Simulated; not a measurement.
The Im ε against photon energy computed for Ga2O3, space group C2/m.

Computed with an electronic-structure code: DFT, PBE, plane-wave PAW, default files, scalar-relativistic, independent-particle optical response without local fields. Settings: response mesh 8×8×4, line width 0.1 eV, cutoff 420 eV, fixed occupations. Excitons and phonon-assisted transitions are missing, and so are local fields; PBE gaps are as a rule too small, which pulls the onset down and ε∞ up.

Im ε against photon energy; read off at these points:

| photon energy (eV) | E ∥ x | E ∥ y | E ∥ z |
| --- | --- | --- | --- |
| 2.250 | 5.6e-5 | 0 | 4.0e-4 |
| 2.500 | 0.0309 | 3.5e-4 | 0.225 |
| 2.750 | 0.303 | 0.00466 | 0.576 |
| 3.000 | 0.720 | 0.0384 | 0.733 |
| 3.250 | 0.867 | 0.206 | 0.816 |
| 3.500 | 0.962 | 0.571 | 0.854 |
| 3.750 | 1.01 | 0.865 | 0.881 |
| 4.000 | 1.09 | 1.04 | 0.972 |
| 4.250 | 1.18 | 1.18 | 1.05 |
| 4.500 | 1.24 | 1.29 | 1.16 |
| 4.750 | 1.33 | 1.38 | 1.33 |
| 5.000 | 1.37 | 1.47 | 1.40 |
| 5.250 | 1.44 | 1.57 | 1.43 |
| 5.500 | 1.56 | 1.66 | 1.51 |
| 5.750 | 1.67 | 1.75 | 1.57 |
| 6.000 | 1.71 | 1.93 | 1.68 |
| 6.250 | 2.04 | 2.21 | 2.10 |
| 6.500 | 2.25 | 2.18 | 2.33 |
| 6.750 | 2.45 | 1.97 | 2.76 |
| 7.000 | 2.77 | 2.20 | 3.42 |
| 7.250 | 2.99 | 2.61 | 4.63 |
| 7.350 | 2.98 | 2.67 | 5.17 |
| 7.500 | 2.89 | 2.69 | 4.77 |
| 7.750 | 2.77 | 3.05 | 3.82 |
| 8.000 | 2.76 | 2.97 | 3.02 |
| 8.250 | 3.17 | 3.09 | 2.85 |
| 8.500 | 3.37 | 4.09 | 3.32 |
| 8.750 | 3.67 | 4.65 | 3.10 |
| 9.000 | 3.90 | 4.12 | 3.20 |
| 9.250 | 3.76 | 4.96 | 3.99 |
| 9.450 | 3.85 | 5.50 | 4.62 |
| 9.500 | 3.89 | 5.39 | 4.52 |
| 9.550 | 3.91 | 5.29 | 4.35 |
| 9.750 | 3.53 | 5.04 | 3.65 |
| 10.000 | 3.56 | 5.08 | 3.66 |
| 10.250 | 3.60 | 5.83 | 3.48 |
| 10.450 | 3.68 | 6.48 | 3.20 |
| 10.500 | 3.59 | 6.37 | 3.17 |
| 10.750 | 3.62 | 4.82 | 2.93 |
| 11.000 | 3.29 | 3.71 | 2.85 |
| 11.250 | 3.09 | 3.25 | 3.03 |
| 11.500 | 2.92 | 3.28 | 2.74 |
| 11.750 | 2.94 | 3.52 | 2.92 |
| 12.000 | 3.01 | 3.74 | 2.86 |
| 12.200 | 3.23 | 4.38 | 3.00 |
| 12.250 | 3.20 | 4.51 | 2.96 |
| 12.300 | 3.14 | 4.55 | 2.89 |
| 12.500 | 2.90 | 4.10 | 2.85 |
| 12.750 | 2.84 | 3.51 | 3.04 |
| 13.000 | 3.07 | 3.05 | 3.03 |
| 13.250 | 3.30 | 2.94 | 3.13 |
| 13.500 | 3.44 | 2.95 | 3.29 |
| 13.750 | 3.28 | 3.03 | 3.45 |
| 14.000 | 3.53 | 3.18 | 3.19 |

Q: What are the main numbers here, and why do they look so?

The Im ε (E ∥ x) has its highest peak at 9.55 eV. It passes 3 % of its top at 2.7 eV. Light drives vertical transitions, so the absorption sets in only above the least direct gap, 2.46 eV, apart from the broadening.

Cost of the run (SCF and optical response, PBE, Ga2O3, 10 atoms, k-mesh 8×8×4, cutoff 420 eV, dense mesh 8×8×4): 99 s of wall time on 4 threads of Arm Neoverse V2, shared host.

[Hosts, paths, dates, database ids (printed as entryN), source tags and the programs' standing remarks are cut or masked in the printed files.]
